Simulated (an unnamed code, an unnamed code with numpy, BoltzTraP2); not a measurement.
# Carriers in AgCl, part 2 of 2

Wanted: the gap, valleys, effective masses and constant-relaxation-time transport of AgCl.

unnamed code; DFT LDA, scalar-relativistic, plane waves, PAW.

So far, gap on the ground-state mesh (eV): step 2 (a first look on a coarse mesh) 0.274; step 3 (relaxing cell and atoms, k-mesh 10×10×10, smearing width 0.01 eV) 0.368. The relaxed cell has a = 3.277 Å (conventional setting).

### Step 7. Curvature at the band edges

Central differences along 13 directions give the curvature at each extremum. Two step lengths are used, which the caption names.

input.yaml reads:

```yaml
crystal:
  lattice:
    - [3.2770693797, 0.0, 0.0]
    - [0.0, 3.2770693797, 0.0]
    - [0.0, 0.0, 3.2770693797]
  atoms:
    - { symbol: Ag, position: [0.0, 0.0, 0.0] }
    - { symbol: Cl, position: [0.5, 0.5, 0.5] }
kpoints:
  mp_grid: { grid: [12, 12, 12] }
hamiltonian:
  xc: lda
scf:
  occupations: { method: gaussian, width: 0.01 }
  n_extra_bands: 8
output:
  eigenvalues: true
  eigenstates:
    kpoints:
      - [0.0, 0.0, 0.0]
      - [0.004172494, 0.0, 0.0]
      - [0.0, 0.004172494, 0.0]
      - [0.0, 0.0, 0.004172494]
      - [0.002950399, 0.002950399, 0.0]
      - [0.002950399, -0.002950399, 0.0]
      - [0.002950399, 0.0, 0.002950399]
      - [0.002950399, 0.0, -0.002950399]
      [... 151 more points cut here ...]
checkpoint:
  read: start.run
  write: ck
  compress: false
  write_wavefunctions: false
  write_every: 100000
```

The run is started by

```sh
> dft run input.yaml --threads 2 --pin off --max-ram 5120MiB --backend cpu --events-out ev --progress --plain --runs-dir out
```

Numbers of over 12 decimals in the logs are rounded to 6 here.

The log of the run:

```text
[...]
Crystal: 2 atoms, lattice volume = 35.193 Å³
Basis set: ecut = 420 eV, 691 PW (Γ)
Bands: 21, of which v1, the nominal top of the filled ones, is band 13 counted from 1 (12 counted from 0)
Symmetry: 48 space group operations
[...]
k-points: 84 of 1728
[...]
SCF iter   2: F=-8502.675356 eV  HF=-8502.675356 eV  |F-HF|=3.64e-12  |Δ(HF+E_count)|=  2.36e-11  Δρ=1.31e-7  dr2=5.11e-12  ethr=1.00e-12  ⟨swp⟩=4.3  Hψ=5385  notcnv=0
SCF 1 converged in 2 iterations: F = -8502.675356 eV  dr2 = 5.11e-12
[...]
SCF converged after 2 iterations
Free energy (F): -8502.675356 eV
[...]
Internal energy: -8502.675356 eV  (E = F + TS)
E sigma→0 (E₀):  -8502.675356 eV
Fermi energy:    10.876502 eV
[...]
--- Band table (eV; the first three rows and the last of 84) ---
  k-point 0: bands = [... 9 lower, 8.4775, 8.6962, 8.6962, 8.6962, 11.0602, 19.6624, 19.6624, 25.1529, ... 4 higher]
  k-point 1: bands = [... 9 lower, 8.3835, 8.4824, 9.0512, 9.0512, 11.5002, 19.6375, 19.7704, 24.3593, ... 4 higher]
  k-point 2: bands = [... 9 lower, 8.1687, 8.4960, 9.5070, 9.5070, 12.3298, 19.5678, 19.8922, 23.1387, ... 4 higher]
  k-point 83: bands = [... 9 lower, 8.9236, 10.5029, 10.5029, 10.5029, 14.7062, 14.7062, 14.7062, 17.7954, ... 4 higher]
```

Elapsed: 2.8 s, on 2 threads of Arm Neoverse V2, shared host; peak memory 0.32 GiB; 5.3 s of CPU time.

This step gave:

| Property | Result |
| --- | --- |
| gap | 0.3679 eV |
| least direct gap at the extrema | 2.364 eV |

Principal masses from central differences at 0.008 and 0.03 1/Å; none where several bands meet, where no mass tensor could be fitted or where the gap at the point is too small for a parabola. Band extrema:

```csv
band,point,k1,k2,k3,valleys in the zone,degeneracy,E - E_VBM (eV),direct gap there (eV),m1 (m_e),m2 (m_e),m3 (m_e),DOS mass of one valley (m_e),conductivity mass (m_e),non-parabolicity (1/eV)
conduction,Γ,0,0,0,1,1,0.3679,2.364,0.184,0.184,0.184,0.184,0.184,-
valence,X,0,0,-0.5,3,2,0,4.69,-,-,-,-,-,-
valence,R,-0.5,-0.5,-0.5,1,3,-0.1894,4.203,-,-,-,-,-,-
```

Cartesian directions of the cell. Directional masses, by row:

```csv
band,point,branch from the edge,offset from the edge (eV),m along 100 (m_e),m along 010 (m_e),m along 001 (m_e),m along 110 (m_e),m along 101 (m_e),m along 011 (m_e),m along 111 (m_e)
conduction,Γ,1,0,0.184,0.184,0.184,0.184,0.184,0.184,0.184
valence,X,1,0,1.67,1.67,0.988,3.93,1.24,1.24,1.97
valence,X,2,0,0.281,0.281,0.988,0.256,0.437,0.437,0.34
valence,R,1,0,3.68,3.68,3.68,-,-,-,1.21
valence,R,2,0,0.407,0.407,0.407,0.407,0.407,0.407,1.21
valence,R,3,0,0.407,0.407,0.407,0.368,0.368,0.368,0.283
```

Band alignment, in eV, zero at the valence-band maximum:

```csv
,energy (eV)
conduction Γ,0.37
valence X,0.00
valence X,0.00
valence R,-0.19
valence R,-0.19
valence R,-0.19
```

The refined gap is 0.368 eV, within a few meV of the value on the ground-state mesh.

### Step 8. Boltzmann transport at constant relaxation time

The bands are interpolated by star functions and summed on a fine mesh. With rigid bands and one relaxation time τ, the Seebeck coefficient is free of τ and the conductivities scale with it.

This step: DFT LDA, scalar-relativistic, plane waves, PAW (unnamed code with numpy post-processing).

This step gave:

| Property | Result |
| --- | --- |
| hole density-of-states mass at 300 K | 4.41 m_e, all valleys |
| electron density-of-states mass at 300 K | 0.182 m_e, all valleys; rough where light |
| gap used | 0.3679 eV |

Rigid bands, constant relaxation time; rows that the mesh does not resolve are left out; x, y and z agree. Transport, by row, the first 40 of 44 rows:

```csv
T (K),"doping (cm^-3, + holes)",mu - E_VBM (eV),S x (uV/K),sigma/tau x (1/(Ω m s)),kappa_e/tau x (W/(m K s)),S² sigma/tau x (W/(m K² s)),"R_H, B along z (cm³/C)",Lorenz number (1e-8 V²/K²),conductivity mass (m_e),minority/majority carriers,mean S with tau ~ 1/DOS (uV/K)
300,-3.00e20,1.083,-14.7,3.09e19,2.26e14,6.69e9,-0.0205,2.44,0.274,4.90e-19,-8.8
300,-1.00e20,0.7469,-28.1,1.22e19,8.86e13,9.61e9,-0.0622,2.42,0.231,6.60e-13,-12.2
300,-3.00e19,0.5462,-58.4,4.07e18,2.83e13,1.39e10,-0.209,2.32,0.208,5.20e-9,-39.2
300,-3.00e18,0.3921,-192.1,4.42e17,2.59e12,1.63e10,-2.07,1.95,0.191,2.00e-5,-150.8
300,-1.00e18,0.3551,-278.9,1.48e17,8.47e11,1.15e10,-6.23,1.9,0.19,2.50e-4,-233.8
300,-1.00e17,0.2923,-464.1,1.54e16,1.41e11,3.31e9,-60,3.06,0.188,0.028,-424.1
300,1.00e17,0.1996,634.7,2.83e15,3.23e11,1.14e9,6.47,38.1,1.03,0.028,-661.4
300,1.00e18,0.1408,690.9,2.33e16,1.76e11,1.11e10,8.03,2.52,1.21,3.00e-4,351.3
300,3.00e18,0.1123,599.2,6.98e16,4.29e11,2.51e10,2.71,2.05,1.21,3.30e-5,505
300,1.00e19,0.081,496.1,2.33e17,1.39e12,5.73e10,0.813,2,1.21,3.00e-6,435.1
300,3.00e19,0.0519,402.2,6.97e17,4.18e12,1.13e11,0.271,2,1.21,3.20e-7,344.1
300,1.00e20,0.0183,301.1,2.32e18,1.41e13,2.10e11,0.081,2.03,1.22,2.60e-8,244.4
300,3.00e20,-0.0168,213.8,6.90e18,4.34e13,3.15e11,0.0269,2.1,1.23,2.20e-9,158.8
300,1.00e21,-0.0691,133.1,2.24e19,1.53e14,3.96e11,0.00798,2.28,1.26,8.90e-11,78
600,-3.00e20,1.079,-29.8,3.08e19,4.43e14,2.74e10,-0.0205,2.4,0.275,2.30e-9,-14.3
600,-1.00e20,0.7401,-55.8,1.21e19,1.67e14,3.77e10,-0.0622,2.3,0.233,4.80e-6,-25.7
600,-3.00e19,0.5333,-109.3,4.00e18,5.14e13,4.79e10,-0.208,2.14,0.211,8.80e-4,-75.1
600,-1.00e19,0.4264,-176.8,1.42e18,2.01e13,4.45e10,-0.607,2.35,0.202,0.02,-138.3
600,-3.00e18,0.3571,-223.7,5.53e17,1.79e13,2.77e10,-1.53,5.41,-,0.21,-217.7
600,-1.00e18,0.3288,-209,3.66e17,2.30e13,1.60e10,-2.18,10.5,-,0.58,-265.3
600,-1.00e17,0.3154,-180.7,3.06e17,2.66e13,9.99e9,-2.46,14.5,-,0.95,-284.3
600,1.00e17,0.3124,-171.8,2.95e17,2.74e13,8.70e9,-2.51,15.5,-,0.95,-288.5
600,1.00e18,0.2995,-119.9,2.54e17,3.13e13,3.66e9,-2.64,20.5,-,0.59,-307.1
600,3.00e18,0.2748,42.8,2.13e17,3.72e13,3.90e8,-2.22,29.1,-,0.23,-342.6
600,1.00e19,0.2243,410.1,2.72e17,3.12e13,4.57e10,-0.1,19.1,-,0.034,-394.3
600,3.00e19,0.1687,487.7,6.61e17,1.97e13,1.57e11,0.213,4.96,1.28,0.0041,-288
600,1.00e20,0.1054,410.9,2.14e18,2.99e13,3.61e11,0.0774,2.33,1.32,3.60e-4,125.6
600,3.00e20,0.0449,321.8,6.36e18,7.98e13,6.59e11,0.0262,2.09,1.33,3.70e-5,215.1
600,1.00e21,-0.0291,228.5,2.08e19,2.58e14,1.08e12,0.00778,2.07,1.36,2.70e-6,147.1
900,-3.00e20,1.072,-44.8,3.05e19,6.45e14,6.12e10,-0.0206,2.35,0.277,5.80e-6,-19.8
900,-1.00e20,0.7287,-81.8,1.19e19,2.39e14,7.97e10,-0.0622,2.23,0.237,0.0014,-42.6
900,-3.00e19,0.5197,-136.2,4.20e18,1.10e14,7.80e10,-0.19,2.9,-,0.067,-106.4
900,-1.00e19,0.4348,-144.3,2.30e18,1.27e14,4.79e10,-0.338,6.11,-,0.39,-154.9
900,-3.00e18,0.4047,-125.6,1.84e18,1.50e14,2.91e10,-0.401,9.02,-,0.76,-176.5
900,-1.00e18,0.3965,-116.3,1.74e18,1.58e14,2.35e10,-0.415,10.1,-,0.91,-183
900,-1.00e17,0.3929,-111.5,1.70e18,1.61e14,2.11e10,-0.421,10.6,-,0.99,-185.8
900,1.00e17,0.3921,-110.4,1.69e18,1.62e14,2.06e10,-0.422,10.7,-,0.99,-186.4
900,1.00e18,0.3885,-105.1,1.65e18,1.66e14,1.82e10,-0.427,11.2,-,0.91,-189.1
900,3.00e18,0.3808,-92,1.57e18,1.74e14,1.33e10,-0.435,12.3,-,0.77,-195.1
900,1.00e19,0.3561,-33.4,1.37e18,2.00e14,1.53e9,-0.435,16.3,-,0.43,-215.8
```

Mean of the diagonal. The Seebeck coefficient by p-type doping:

```csv
p-type doping (cm^-3),300 K (μV/K),600 K (μV/K),900 K (μV/K)
1.0e17,635,-172,-110
1.0e18,691,-120,-105
3.0e18,599,42.8,-92
1.0e19,496,410,-33.4
3.0e19,402,488,163
1.0e20,301,411,391
3.0e20,214,322,371
1.0e21,133,228,282
```

Table of density of states by energy, zero at the valence-band maximum; read off at these points:

```csv
energy (eV),density of states (states/eV/cell)
-1.40,1.93
-1.20,1.36
-1.00,1.31
-0.80,1.59
-0.60,2.64
-0.54,4.09
-0.40,3.26
-0.20,2.88
0.00,0.05
0.20,0
0.40,0.004
0.60,0.012
0.80,0.024
1.00,0.022
1.20,0.029
1.40,0.0450
1.60,0.05
1.80,0.072
```

The hot, lightly doped rows show conduction by both carriers. Its onset is set by the gap, which a semilocal level does not get right.

Settings: bands on 20×20×20 points, 1851 star functions (5 a point), sums on 112×112×112; no shift of the gap.

The thermal density-of-states mass of electrons, 0.18 mₑ, agrees with 0.18 mₑ from the curvature and the valley count.

### Step 9. BoltzTraP2

BoltzTraP2 reads the same dense bands, as an independent check.

This step: DFT LDA, scalar-relativistic, plane waves, PAW; rigid bands, constant relaxation time (BoltzTraP2 26.3.1).

The run is started by

```sh
> btp2 -vv -n 2 interpolate -m 8 -e -0.2 -E 0.2 boltztrap.boltztrap
> btp2 -vv -n 2 integrate interpolation.bt2 300:1000:300
```

The log of the run:

```text
[... loader messages cut ...]
INFO    │ successfully loaded a VASP calculation
INFO    │ Fermi energy: 0.399704
INFO    │ Number of independent second-order linear response tensors: 1
INFO    │ Nvalence (before BANDANA) = 26.0
INFO    │ BANDANA output
INFO    │ 5 0.159724 0.264234 True
INFO    │ 6 0.192505 0.269471 True
INFO    │ 7 0.192505 0.311542 True
INFO    │ 8 0.270095 0.327936 True
INFO    │ 9 0.291077 0.327936 True
INFO    │ 10 0.298784 0.385976 True
INFO    │ 11 0.319581 0.392935 True
INFO    │ 12 0.319581 0.392935 True
INFO    │ 13 0.406455 0.587676 True
INFO    │ 14 0.540445 0.738570 True
INFO    │ 15 0.540445 0.753141 True
INFO    │ Nvalence (after BANDANA chops off low and high lying bands) = 16.0
INFO    │ there are 286 irreducible k points in the input
INFO    │ 2288 irreducible k points have been requested
INFO    │ 48 unique rotations
INFO    │ 109824 total k points in the sphere
INFO    │ 2731 irreducible k points have been generated
INFO    │ the interpolation took 1.03 s
INFO    │ about to save the results to <dir>
INFO    │ saving the results took 0.178 s
INFO    │ successfully loaded a BT2 calculation
INFO    │ Fermi energy: 0.399704
INFO    │ sucessfully loaded interpolation.bt2
INFO    │ rebuilding the bands took 1.65 s
INFO    │ computing the DOS took 1.19 s
INFO    │ smoothing the DOS took 0.000673 s
INFO    │ Temperatures: [300. 600. 900.]
INFO    │ Fermi level from DFT: 0.399704
INFO    │ Refined Fermi level: 0.399752
INFO    │ Intrinsic chemical potential for each T: [0.39975238 0.40447626 0.40736392]
INFO    │ Chemical potentials: [0.18613786 0.18661255 0.18708725 ... 0.72729466 0.72776936 0.72824406]
INFO    │ computing the FD moments took 0.398 s
INFO    │ trace output file: interpolation.trace
INFO    │ conductivity/seebeck output file: interpolation.condtens
INFO    │ Hall coefficient output file: interpolation.halltens
INFO    │ JSON output file: interpolation.btj
```

Elapsed: 8.1 s, on 2 threads; peak memory 0.89 GiB.

Resolved: 1.6 or more steps of the interpolation mesh to the thermal or Fermi wavevector, and some 400 points in the thermal shell; interpolated between the rows of .condtens and .halltens to the stated doping; x, y and z agree. Transport, by row:

```csv
T (K),"doping (cm^-3, + holes)",mu - E_VBM (eV),S x (uV/K),sigma/tau x (1/(Ω m s)),kappa_e/tau x (W/(m K s)),"R_H xyz, B along z (cm³/C)",resolved by the mesh
300,-1.00e21,1.712,-9.4,8.11e19,5.55e14,-0.00585,yes
300,-3.00e20,1.085,-23.6,3.05e19,2.35e14,-0.0206,no
300,-1.00e20,0.7476,-19.1,1.23e19,8.65e13,-0.0618,no
300,-3.00e19,0.5478,-66.1,4.06e18,2.67e13,-0.209,no
300,-1.00e19,0.4502,-103.4,1.48e18,8.51e12,-0.604,no
300,-1.00e18,0.3566,-283.9,1.54e17,7.98e11,-5.98,no
300,1.00e18,0.141,690.5,2.31e16,1.78e11,8.15,yes
300,1.00e19,0.0812,496,2.30e17,1.39e12,0.827,yes
300,3.00e19,0.052,402.1,6.91e17,4.18e12,0.275,yes
300,1.00e20,0.0185,300.9,2.30e18,1.41e13,0.0822,yes
300,3.00e20,-0.0169,213.7,6.85e18,4.36e13,0.0271,yes
300,1.00e21,-0.0694,134.1,2.23e19,1.54e14,0.00801,yes
600,-1.00e21,1.708,-15.4,7.85e19,1.13e15,-0.00599,yes
600,-3.00e20,1.08,-30.4,3.10e19,4.43e14,-0.0204,yes
600,-1.00e20,0.7417,-55.5,1.20e19,1.68e14,-0.0624,no
600,-3.00e19,0.534,-110.1,3.96e18,5.12e13,-0.21,no
600,-1.00e19,0.4264,-174.1,1.42e18,2.03e13,-0.61,no
600,-1.00e18,0.3295,-208,3.71e17,2.27e13,-2.16,no
600,1.00e18,0.299,-115,2.54e17,3.12e13,-2.62,no
600,1.00e19,0.2243,410,2.71e17,3.11e13,-0.0992,yes
600,3.00e19,0.1687,487.4,6.61e17,1.97e13,0.213,yes
600,1.00e20,0.1053,411.2,2.14e18,2.99e13,0.0777,yes
600,3.00e20,0.0449,322.1,6.35e18,7.98e13,0.0262,yes
600,1.00e21,-0.0293,228.8,2.08e19,2.57e14,0.00779,yes
900,-1.00e21,1.703,-23.8,7.78e19,1.68e15,-0.00602,yes
900,-3.00e20,1.072,-44.4,3.07e19,6.44e14,-0.0205,yes
900,-1.00e20,0.7302,-82.2,1.19e19,2.40e14,-0.0623,yes
900,-3.00e19,0.5205,-136.4,4.17e18,1.10e14,-0.192,no
900,-1.00e19,0.4355,-143.4,2.29e18,1.26e14,-0.34,no
900,-1.00e18,0.3967,-114.5,1.73e18,1.57e14,-0.417,no
900,1.00e18,0.3838,-95.1,1.59e18,1.70e14,-0.434,no
900,1.00e19,0.3558,-30.2,1.36e18,2.00e14,-0.435,yes
900,3.00e19,0.3041,164.8,1.25e18,2.29e14,-0.25,yes
900,1.00e20,0.2191,390.5,2.18e18,1.60e14,0.0237,yes
900,3.00e20,0.1327,371.6,5.87e18,1.38e14,0.0235,yes
900,1.00e21,0.0315,281.8,1.90e19,3.05e14,0.00768,yes
```

Where its mesh resolves the carriers it lies within 4 µV/K of the own sums, in the mean over directions.

### Step 10. Transport again, with the gap or the interpolation changed

Another number of star functions tests whether the interpolation has settled.

This step: DFT LDA, scalar-relativistic, plane waves, PAW (unnamed code with numpy post-processing).

This step gave:

```
electron density-of-states mass at 300 K : 0.187 m_e, all valleys; rough where light
```

Mean of the diagonal. The Seebeck coefficient by n-type doping:

```csv
n-type doping (cm^-3),300 K (μV/K),600 K (μV/K),900 K (μV/K)
1.0e17,-,-180,-111
1.0e18,-,-208,-116
3.0e18,-,-223,-125
1.0e19,-,-,-144
3.0e19,-,-,-136
1.0e20,-,-55.5,-81.5
3.0e20,-14.4,-30.2,-44.9
1.0e21,-,-,-
```

Mean of the diagonal. Table of Seebeck coefficient by p-type doping:

```csv
p-type doping (cm^-3),300 K (μV/K),600 K (μV/K),900 K (μV/K)
1.0e17,631,-171,-110
1.0e18,691,-119,-104
3.0e18,600,42.3,-91.3
1.0e19,496,409,-32.9
3.0e19,402,488,163
1.0e20,301,411,390
3.0e20,214,322,372
1.0e21,133,228,282
```

The hot, lightly doped rows show conduction by both carriers. Its onset is set by the gap, which a semilocal level does not get right.

Settings: bands on 20×20×20 points, 424 star functions (1 a point), sums on 70×70×70; no shift of the gap.

For p-type 1e18 cm⁻³ at 900 K the Seebeck coefficient goes from -105 to -104 µV/K.

### Step 11. Results

| Quantity | Value |
| --- | --- |
| gap | 0.368 eV, indirect |
| valence-band maximum | X |
| conduction-band minimum | Γ |
| electron masses (mₑ) | 0.184, 0.184, 0.184 |
| hole valleys | 3 |
| hole masses along [100], from the top branch down (mₑ) | 1.67, 0.281 |
| hole masses along [111], from the top branch down (mₑ) | 1.97, 0.34 |
| Seebeck coefficient at 300 K, p-type 1e19 cm⁻³ (x, y, z) | 496, 496, 496 µV/K |

What this shows: AgCl has an indirect gap of 0.37 eV at this level, from X to Γ, with conductivity masses of 0.18 mₑ (from the curvature) for electrons and 1.2 mₑ (thermal average) for holes. The conduction valley is nearly isotropic. The valence top is 2-fold degenerate, so holes have several branches whose masses depend on direction. At 1e20 cm⁻³ and 300 K the power factor over τ is larger for holes, by a factor of 22; equal relaxation times are assumed, which favours heavy bands. At low doping and high temperature, carriers excited across this gap cut the Seebeck coefficient and raise the Lorenz number. BoltzTraP2 and the finer own interpolation differ by 0 µV/K in the median over 19 shared points, 3 at most. Semilocal functionals usually give gaps that are too small, and light masses that are too light along with them. Spin–orbit coupling is left out, which can shift and split bands of the heavier elements. An elastic constant combination is negative: this structure is mechanically unstable.

[Launcher and loader lines and one remark on files are left out of these logs.]

[Logs are printed without paths, hosts, clocks, repeated set-up lines and the standing remarks that a program may print on its own settings, such as how far it seeks lower states.]

[Hosts, paths, dates, database ids (printed as entryN), source tags and the programs' standing remarks are cut or masked in the printed files.]
